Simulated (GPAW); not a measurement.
# Cd2TeSe (P3m1): the Te K absorption edge

Aim: the near-edge shape at the Te K edge of Cd2TeSe (P3m1), and what the core hole does to it.

Program: GPAW 26.7.0. Level of theory: X-ray absorption from dipole matrix elements to empty bands, plane-wave PAW LDA. Results are calculated unless marked as measured.

**1. The starting structure**

It takes space group P3m1 (No. 156, trigonal). The conventional cell has a = 4.491 Å, b = 4.491 Å, c = 7.341 Å, α = 90.00°, β = 90.00°, γ = 120.00°. Te has 4 Cd at 2.80 to 2.84 Å nearest. Nearest to Cd lie 3 Se at 2.71 Å and 1 Te at 2.84 Å. Nearest to Cd lie 1 Se at 2.66 Å and 3 Te at 2.80 Å. Nearest to Se lie 4 Cd at 2.66 to 2.71 Å. Farther neighbours and most contacts between anions are not listed.

As a file:

```xyz
4
Lattice="4.4913 0.0000 0.0000 -2.2456 3.8896 0.0000 0.0000 0.0000 7.3413" Properties=species:S:1:pos:R:3 pbc="T T T"
Te    0.0000    0.0000    4.6095
Cd    0.0000    0.0000    0.1109
Cd    2.2456    1.2965    3.5510
Se    2.2456    1.2965    0.8906
```

**2. Ground state of the crystal**

A plain self-consistent run shows whether there is a gap, which decides the set-up of the core-hole run.

scf.py

```python
import numpy as np
from ase import Atoms
from ase.parallel import parprint, paropen
from gpaw import GPAW, PW, FermiDirac, Mixer, MixerDif, setup_paths
from gpaw.test import gen
setup_paths.insert(0, '.')
gen('Te', name='nch1s', xcname='LDA', corehole=(1, 0, 0), write_xml=True)
from gpaw.mpi import world
world.barrier()

atoms = Atoms('TeCd2Se',
    cell=[[4.49127047, 0, 0],
     [-2.24563523, 3.88955432, 0],
     [0, 0, 7.34132967]],
    scaled_positions=[[0, 0, 0.62788681],
     [0, 0, 0.01510741],
     [0.66666667, 0.33333333, 0.48369859],
     [0.66666667, 0.33333333, 0.12130819]],
    pbc=True)
atoms.calc = calc = GPAW(legacy_gpaw=True, mode=PW(430), xc='LDA', setups={0: 'nch1s'},
    kpts={'size': (6, 6, 4), 'gamma': True}, occupations=FermiDirac(0.05),
    charge=0, mixer=Mixer(0.1, 5, 50), maxiter=150,
    convergence={'density': 0.0001}, txt='scf.txt')
energy = atoms.get_potential_energy() + calc.get_reference_energy()
ef = calc.get_fermi_level()
out = dict(energy=energy, fermi=ef, forces=atoms.get_forces().tolist())
parprint(f'all-electron energy {energy:.4f} eV, Fermi level {ef:.4f} eV')
ev = np.array([[calc.get_eigenvalues(k, s) for k in range(len(calc.get_ibz_k_points()))] for s in range(calc.get_number_of_spins())])
out['homo'], out['lumo'], out['counts'] = ev[ev < ef].max(), ev[ev > ef].min(), sorted(set((ev < ef).sum((0, 2)).tolist()))
out['filled'] = (ev[:, 0] < ef).sum(1).tolist()
import json
with paropen('out.json', 'w') as f:
    json.dump(out, f)
```

Command:

```
$ OMP_NUM_THREADS=1 mpirun -n 4 gpaw python scf.py
```

Numbers of over 12 decimals in the logs are rounded to 6 here.

What it wrote:

```text
Input parameters:
  convergence: {density: 0.0001}
  kpts: {gamma: True,
         size: (6, 6, 4)}
  maxiter: 150
  mixer: {backend: pulay,
          beta: 0.1,
          method: separate,
          nmaxold: 5,
          weight: 50}
  mode: {ecut: 430.0,
         name: pw}
  occupations: {fixmagmom: False,
                name: fermi-dirac,
                width: 0.05}
  setups: {0: nch1s}

Initialize ...

[... PAW data sets ...]

Reference energy: -554726.603087  # eV

Spin-paired calculation

[... convergence settings ...]
Symmetries present (total): 2
  [... symmetry matrices ...]

144 k-points: 6 x 6 x 4 Monkhorst-Pack grid + [1/12,1/12,1/8]
47 k-points in the irreducible part of the Brillouin zone
       k-points in crystal coordinates                weights
   0:     0.00000000    0.00000000    0.00000000          1/144
   1:     0.00000000    0.00000000    0.25000000          2/144
   2:     0.00000000    0.00000000    0.50000000          1/144
   3:     0.16666667   -0.33333333    0.00000000          2/144
   4:     0.16666667   -0.33333333    0.25000000          4/144
   5:     0.16666667   -0.33333333    0.50000000          2/144
   6:     0.16666667   -0.16666667   -0.25000000          4/144
   7:     0.16666667   -0.16666667    0.00000000          4/144
   8:     0.16666667   -0.16666667    0.25000000          4/144
   9:     0.16666667   -0.16666667    0.50000000          4/144
          ...
  46:     0.50000000    0.50000000    0.50000000          2/144

Wave functions: Plane wave expansion
  Cutoff energy: 430.000 eV
  Number of coefficients (min, max): 2562, 2623
  Pulay-stress correction: 0.000000 eV/Ang^3 (de/decut=0.000000)
  Using FFTW library
  Wavefunction extrapolation:
    Improved wavefunction reuse through dual PAW basis

Occupation numbers: Fermi-Dirac:
  width: 0.0500  # eV

Eigensolver
   Davidson(niter=2)

Densities:
  Coarse grid: 24*24*36 grid
  Fine grid: 48*48*72 grid
  Total Charge: 0.000000

Density mixing:
  Method: separate
  Backend: pulay
  Linear mixing parameter: 0.1
  old densities: 5
  Width of damping distribution: 1.1
  Damping of long wavelength oscillations: 50

[... Hamiltonian set-up ...]
Number of atoms: 4
Number of atomic orbitals: 26
Number of bands in calculation: 26
Number of valence electrons: 36
Bands to converge: occupied

... initialized

Initializing position-dependent things.

Density initialized from atomic densities
Creating initial wave functions:
  26 bands from LCAO basis set

       Te
             Cd

             Se

       Cd

Atomic positions and initial magnetic moments

Positions:
   0 Te     0.000000    0.000000    4.609524    ( 0.0000,  0.0000,  0.0000)
   1 Cd     0.000000    0.000000    0.110908    ( 0.0000,  0.0000,  0.0000)
   2 Cd     2.245635    1.296518    3.550991    ( 0.0000,  0.0000,  0.0000)
   3 Se     2.245635    1.296518    0.890563    ( 0.0000,  0.0000,  0.0000)

Unit cell:
           periodic     x           y           z      points  spacing
  1. axis:    yes    4.491270    0.000000    0.000000    24     0.1621
  2. axis:    yes   -2.245635    3.889554    0.000000    24     0.1621
  3. axis:    yes    0.000000    0.000000    7.341330    36     0.2039

  Lengths:   4.491270   4.491270   7.341330
  Angles:   90.000000  90.000000 120.000000

Effective grid spacing dv^(1/3) = 0.1836

iter:   1   -13.597743
iter:   2   -13.364513   -2.09  -1.23
iter:   3   -13.029579   -1.56  -1.31
iter:   4   -13.017173   -3.44  -1.64
iter:   5   -13.006101   -3.45  -1.74
iter:   6   -13.003367c  -3.84  -2.56
iter:   7   -13.002964c  -4.53  -2.53
iter:   8   -13.002881c  -5.47  -3.23
iter:   9   -13.002844c  -5.23  -3.26
iter:  10   -13.002846c  -6.32  -3.62
iter:  11   -13.002843c  -7.03  -3.67
iter:  12   -13.002841c  -6.84  -3.77
iter:  13   -13.002841c  -7.56c -4.21c

Converged after 13 iterations.

Dipole moment: (2.132477, -1.231186, -8.690519) |e|*Ang

Energy contributions relative to reference atoms: (reference = -554726.603087)

Kinetic:        +26.339199
Potential:      -24.652278
External:        +0.000000
XC:             -15.029753
Entropy (-ST):   -0.002009
Local:           +0.340996
SIC:             +0.000000
--------------------------
Free energy:    -13.003846
Extrapolated:   -13.002841

Showing only first 2 kpts
 Kpt  Band  Eigenvalues  Occupancy
  0    16      3.21862    1.64799
  0    17      3.24210    1.49077
  0    18      3.24210    1.49076
  0    19      4.99109    0.00000

  1    16      3.16339    1.86781
  1    17      3.16339    1.86781
  1    18      4.18154    0.00000
  1    19      5.23016    0.00000

Fermi level: 3.29580

No gap
No difference between direct/indirect transitions

Forces in eV/Ang:
  0 Te    0.00000    0.00000   -0.07303
  1 Cd    0.00000    0.00000   -0.03384
  2 Cd   -0.00000   -0.00000    0.04085
  3 Se    0.00000    0.00000    0.07060
Scalar-relativistic atomic LDA calculation for Te (Tellurium, Z=52)
Core hole in 1s state (1s occupation: 2.0)
750 radial gridpoints.
|------------------------------------------------|
|------------------------------------------------|
[... the atom generator's iteration count ...]

Energy contributions:
-------------------------
Kinetic:    +7100.534129
XC:          -169.800295
Potential: -13716.036721
-------------------------
Total:      -6785.302887

state      eigenvalue         ekin         rmax
-----------------------------------------------
1s^2.0 : -1159.499364  1477.979927        0.018
2s^2.0 :  -177.914127   308.802860        0.102
2p^6.0 :  -159.964965   291.747787        0.081
3s^2.0 :   -35.388430    89.168305        0.293
3p^6.0 :   -29.529919    82.706717        0.286
3d^10.0:   -20.591878    75.475207        0.238
4s^2.0 :    -6.020315    25.005627        0.701
4p^6.0 :    -4.197418    21.412968        0.737
4d^10.0:    -1.532718    15.146638        0.811
5s^2.0 :    -0.563619     3.926703        1.785
5p^4.0 :    -0.224650     2.336002        2.157
-----------------------------------------------
(units: Bohr and Hartree)

Generating PAW setup
Kinetic energy of the core from tauc = 7301.608833
Cutoffs:
rc(s)=2.230
rc(p)=2.260
rc(d)=2.340
rc(vbar)=2.160
rc(comp)=2.160
rc(nct)=2.340

Kinetic energy of the core states: 7083.336716
Charge: 0.0
Core electrons: 46.0
Valence electrons: 6.0
Pseudo-core charge: 1.904437
Shape function alpha=2.143
Pseudo-electron charge 8.604208
state    eigenvalue         norm
--------------------------------
5s(2) :    -0.563619     1.261507
*s    :     0.436381
5p(4) :    -0.224650     1.044190
*p    :     0.775350
*d    :     0.000000
--------------------------------

Diagonalizing with gridspacing h=0.050

state   all-electron     PAW
-------------------------------
5s:      -0.563619    -0.566817
5p:      -0.224650    -0.225887
*d:                    0.033165
*f:                    0.071329
-------------------------------
all-electron energy -554739.6059 eV, Fermi level 3.2958 eV
```

Run time: 29 s. Hardware: 4 MPI ranks of Arm Neoverse N1, shared host; peak memory 0.2 GiB.

The mesh shows no gap, so the system is treated as a metal and the core electron is put at the Fermi level (neutral cell).

**3. Spectrum without a core hole, Te atom 1**

Without a hole the spectrum is the empty density of states of the right symmetry on the absorber, weighted by matrix elements. It needs only the small cell and serves as the baseline. The data set with a hole of occupation 0 only carries the core orbital.

The absorber has 3 Cd at 2.80 Å and 1 Cd at 2.84 Å (tetrahedral, site symmetry 3m).

xas.py

```python
import numpy as np
from ase import Atoms
from ase.parallel import parprint, paropen
from gpaw import GPAW, PW, FermiDirac, Mixer, MixerDif, setup_paths
from gpaw.test import gen
setup_paths.insert(0, '.')
gen('Te', name='nch1s', xcname='LDA', corehole=(1, 0, 0), write_xml=True)
from gpaw.mpi import world
world.barrier()

atoms = Atoms('TeCd2Se',
    cell=[[4.49127047, 0, 0],
     [-2.24563523, 3.88955432, 0],
     [0, 0, 7.34132967]],
    scaled_positions=[[0, 0, 0.62788681],
     [0, 0, 0.01510741],
     [0.66666667, 0.33333333, 0.48369859],
     [0.66666667, 0.33333333, 0.12130819]],
    pbc=True)
atoms.calc = calc = GPAW(legacy_gpaw=True, mode=PW(430), xc='LDA', setups={0: 'nch1s'},
    kpts={'size': (9, 9, 5), 'gamma': True}, occupations=FermiDirac(0.1),
    charge=0, mixer=Mixer(0.1, 5, 50), maxiter=150,
    convergence={'density': 0.0001}, txt='scf.txt')
energy = atoms.get_potential_energy() + calc.get_reference_energy()
ef = calc.get_fermi_level()
out = dict(energy=energy, fermi=ef, forces=atoms.get_forces().tolist())
parprint(f'all-electron energy {energy:.4f} eV, Fermi level {ef:.4f} eV')
ev = np.array([[calc.get_eigenvalues(k, s) for k in range(len(calc.get_ibz_k_points()))] for s in range(calc.get_number_of_spins())])
out['homo'], out['lumo'], out['counts'] = ev[ev < ef].max(), ev[ev > ef].min(), sorted(set((ev < ef).sum((0, 2)).tolist()))
out['filled'] = (ev[:, 0] < ef).sum(1).tolist()

from ase.units import Ha
from gpaw.xas import dipole_matrix_elements
nb = int(calc.get_number_of_electrons() / 2) + 79
top, nb = nb, nb + 8 + nb // 12
nscf = calc.fixed_density(kpts={'size': (5, 5, 3), 'gamma': True}, nbands=nb,
    convergence={'bands': top, 'eigenstates': 1e-5}, maxiter=60, txt='nscf.txt')
cell = atoms.cell.array
ops = [cell.T @ U.T @ np.linalg.inv(cell.T) for U in nscf.wfs.kd.symmetry.op_scc]
E = np.arange(-25, 34, 0.1)
fwhm = np.interp(E, [4, 25], [9.89, 9.89])
Y, X, zero, highest = 0, 0, 1e9, 1e9
for spin in range(nscf.get_number_of_spins()):
    wfs = nscf.wfs
    A = dipole_matrix_elements(wfs.setups[0])
    eps = np.zeros((wfs.kd.nibzkpts, nb))
    d = np.zeros((3, A.shape[1], wfs.kd.nibzkpts, nb), complex)
    for kpt in wfs.kpt_u:
        if kpt.s == spin and 0 in kpt.P_ani:
            eps[kpt.k] = kpt.eps_n * Ha
            d[:, :, kpt.k] = (kpt.weight * wfs.nspins / 2) ** 0.5 * np.inner(A, kpt.P_ani[0])
    world.sum(eps)
    world.sum(d)
    T = np.einsum('amkn,bmkn->abkn', d, d.conj()).real
    T = sum(np.einsum('ai,ijkn,bj->abkn', R, T, R) for R in ops) / len(ops)
    empty = eps > ef
    zero, highest = min(zero, eps[empty].min()), min(highest, eps[:, top - 1].min())
    lines = [(eps, T, empty)] if spin == 0 else lines + [(eps, T, empty)]
for eps, T, empty in lines:
    f = np.einsum('aakn->akn', T).reshape(3, -1)
    x = eps.ravel() - zero
    w = np.interp(x, E, fwhm) / 2.35482
    g = np.exp(-0.5 * ((E[:, None] - x) / w) ** 2) / (w * (2 * np.pi) ** 0.5)
    Y = Y + (f * empty.ravel()) @ g.T
    X = X + (f * ~empty.ravel()) @ g.T
out.update(E=E.round(2).tolist(), xas=Y.tolist(), xes=X.tolist(), zero=zero, valid=highest - zero, nk=len(eps), nb=nb)
for i in range(0, len(E), 10):
    parprint(f'{E[i]:7.2f}', *(f'{v:10.3e}' for v in Y[:, i]))
import json
with paropen('out.json', 'w') as f:
    json.dump(out, f)
```

Command:

```
$ OMP_NUM_THREADS=1 mpirun -n 4 gpaw python xas.py
```

What it wrote:

```text
Input parameters:
  convergence: {density: 0.0001}
  kpts: {gamma: True,
         size: (9, 9, 5)}
  maxiter: 150
  mixer: {backend: pulay,
          beta: 0.1,
          method: separate,
          nmaxold: 5,
          weight: 50}
  mode: {ecut: 430.0,
         name: pw}
  occupations: {fixmagmom: False,
                name: fermi-dirac,
                width: 0.1}
  setups: {0: nch1s}

Initialize ...

[...]
*p    :     0.775350
*d    :     0.000000
--------------------------------

Diagonalizing with gridspacing h=0.050

state   all-electron     PAW
-------------------------------
5s:      -0.563619    -0.566817
5p:      -0.224650    -0.225887
*d:                    0.033165
*f:                    0.071329
-------------------------------
all-electron energy -554739.6124 eV, Fermi level 3.4869 eV
[...]
32.00  1.382e-08  1.382e-08  1.349e-08
  33.00  1.368e-08  1.368e-08  1.321e-08
[key lines of the parts left out:]
Converged after 14 iterations.
Dipole moment: (2.132413, -1.231149, -8.693035) |e|*Ang
Free energy:    -13.010535
Fermi level: 3.48687
```

Run time: 2.1 min. Hardware: 4 MPI ranks; peak memory 0.32 GiB.

The Te K spectrum, Te atom 1, no core hole (energy from the lowest empty level; intensity scaled to a mean of 1 over the first 20 eV; polarised curves are means over the symmetry-equivalent atoms):

```tsv
E (eV)	isotropic	ε ⊥ c	ε ∥ c
-2.00	0.35	0.33	0.38
-1.25	0.43	0.41	0.47
-0.50	0.52	0.50	0.57
0.25	0.62	0.60	0.67
1.00	0.72	0.70	0.77
1.75	0.82	0.79	0.86
2.50	0.91	0.88	0.95
3.25	0.99	0.96	1.03
4.00	1.05	1.03	1.09
4.75	1.10	1.08	1.14
5.50	1.13	1.12	1.16
6.25	1.15	1.14	1.18
7.00	1.16	1.15	1.17
7.75	1.15	1.14	1.16
8.50	1.13	1.12	1.14
9.25	1.10	1.10	1.11
10.00	1.08	1.08	1.08
10.75	1.05	1.05	1.06
11.50	1.03	1.03	1.03
12.25	1.01	1.01	1.01
13.00	0.99	0.99	0.99
13.75	0.98	0.98	0.98
14.50	0.97	0.97	0.96
15.25	0.96	0.97	0.96
16.00	0.96	0.97	0.95
16.75	0.96	0.97	0.95
17.50	0.96	0.97	0.94
18.25	0.96	0.97	0.94
19.00	0.97	0.98	0.95
19.75	0.97	0.98	0.95
20.50	0.97	0.98	0.96
21.25	0.97	0.98	0.97
22.00	0.98	0.98	0.98
22.75	0.98	0.97	0.99
23.50	0.98	0.97	1.00
24.25	0.99	0.98	1.01
25.00	0.99	0.98	1.02
25.75	1.00	0.98	1.03
26.50	1.01	0.99	1.03
27.25	1.01	1.00	1.04
28.00	1.02	1.01	1.04
28.75	1.02	1.02	1.04
29.50	1.03	1.02	1.03
30.25	1.03	1.03	1.03
31.00	1.02	1.03	1.02
31.75	1.02	1.03	1.00
```

Main maxima below 27 eV (height): 6.8 eV (1.16). A K edge sees empty p states on the absorber.

The same matrix elements for filled bands give the Te K emission of Te atom 1 (ground-state approximation; energy from the lowest empty level, largest value 1):

```tsv
E (eV)	emission
-24.00	0.00
-23.25	0.00
-22.50	0.00
-21.75	0.00
-21.00	0.00
-20.25	0.00
-19.50	0.00
-18.75	0.00
-18.00	0.01
-17.25	0.01
-16.50	0.02
-15.75	0.02
-15.00	0.03
-14.25	0.05
-13.50	0.07
-12.75	0.10
-12.00	0.14
-11.25	0.19
-10.50	0.25
-9.75	0.32
-9.00	0.41
-8.25	0.50
-7.50	0.60
-6.75	0.70
-6.00	0.79
-5.25	0.87
-4.50	0.94
-3.75	0.98
-3.00	1.00
-2.25	0.99
-1.50	0.95
-0.75	0.88
0.00	0.80
0.75	0.70
1.50	0.60
2.25	0.50
3.00	0.40
```

Emission maxima: -3.0 eV (1.00).

**4. Reference energy of the supercell**

The photon energy needs a difference of total energies, so the cell and mesh of the coming hole run are first run without a hole.

scf.py: that of step 2 with these lines changed.

```diff
@@ -10,13 +10,21 @@
 
-atoms = Atoms('TeCd2Se',
-    cell=[[4.49127047, 0, 0],
-     [-2.24563523, 3.88955432, 0],
-     [0, 0, 7.34132967]],
-    scaled_positions=[[0, 0, 0.62788681],
-     [0, 0, 0.01510741],
-     [0.66666667, 0.33333333, 0.48369859],
-     [0.66666667, 0.33333333, 0.12130819]],
+atoms = Atoms('Te3Cd6Se3',
+    cell=[[6.7369057, 3.88955432, 0],
+     [0, -7.77910864, 0],
+     [2.24563523, 3.88955432, -7.34132967]],
+    scaled_positions=[[0.2092956, 0.7907044, 0.37211319],
+     [0.54262894, 0.45737106, 0.37211319],
+     [0.87596227, 0.12403773, 0.37211319],
+     [0.0050358, 0.9949642, 0.98489259],
+     [0.33836914, 0.66163086, 0.98489259],
+     [0.67170247, 0.32829753, 0.98489259],
+     [0.4945662, 0.83876714, 0.51630141],
+     [0.82789953, 0.5054338, 0.51630141],
+     [0.16123286, 0.17210047, 0.51630141],
+     [0.3737694, 0.95956394, 0.87869181],
+     [0.70710273, 0.6262306, 0.87869181],
+     [0.04043606, 0.29289727, 0.87869181]],
     pbc=True)
 atoms.calc = calc = GPAW(legacy_gpaw=True, mode=PW(430), xc='LDA', setups={0: 'nch1s'},
-    kpts={'size': (6, 6, 4), 'gamma': True}, occupations=FermiDirac(0.05),
+    kpts={'size': (3, 3, 3), 'gamma': True}, occupations=FermiDirac(0.1),
     charge=0, mixer=Mixer(0.1, 5, 50), maxiter=150,
```

Command:

```
$ OMP_NUM_THREADS=1 mpirun -n 4 gpaw python scf.py
```

What it wrote:

```text
Input parameters:
  convergence: {density: 0.0001}
  kpts: {gamma: True,
         size: (3, 3, 3)}
  maxiter: 150
  mixer: {backend: pulay,
          beta: 0.1,
          method: separate,
          nmaxold: 5,
          weight: 50}
  mode: {ecut: 430.0,
         name: pw}
  occupations: {fixmagmom: False,
                name: fermi-dirac,
                width: 0.1}
  setups: {0: nch1s}

Initialize ...

[...]
5s(2) :    -0.563619     1.261507
*s    :     0.436381
5p(4) :    -0.224650     1.044190
*p    :     0.775350
*d    :     0.000000
--------------------------------

Diagonalizing with gridspacing h=0.050

state   all-electron     PAW
-------------------------------
5s:      -0.563619    -0.566817
5p:      -0.224650    -0.225887
*d:                    0.033165
*f:                    0.071329
-------------------------------
all-electron energy -1664218.8123 eV, Fermi level 3.3623 eV
[key lines of the parts left out:]
Converged after 15 iterations.
Dipole moment: (-1.000227, -1.732444, -26.060798) |e|*Ang
Free energy:    -39.014484
Fermi level: 3.36227
```

It took 1.8 min on 4 MPI ranks; peak memory 0.34 GiB.

Reference energy: -1664218.812 eV with the cores included.

[end of part 1 of 3]

[Banner, clock and machine lines of the logs are left out without a mark of their own.]

[Logs are printed without paths, hosts, clocks, repeated set-up lines and the standing remarks that a program may print on its own settings, such as how far it seeks lower states.]

[Hosts, paths, dates, database ids (printed as entryN), source tags and the programs' standing remarks are cut or masked in the printed files.]

[Lists of maxima count a maximum above −3 eV only where it reaches 4 % of the highest in the window and stands out from its surroundings by 2 % of it (1.5 % where it reaches 55 %); shoulders and weaker maxima are passed over, and of the rest the first, up to two pre-edge ones and the few strongest are named.]
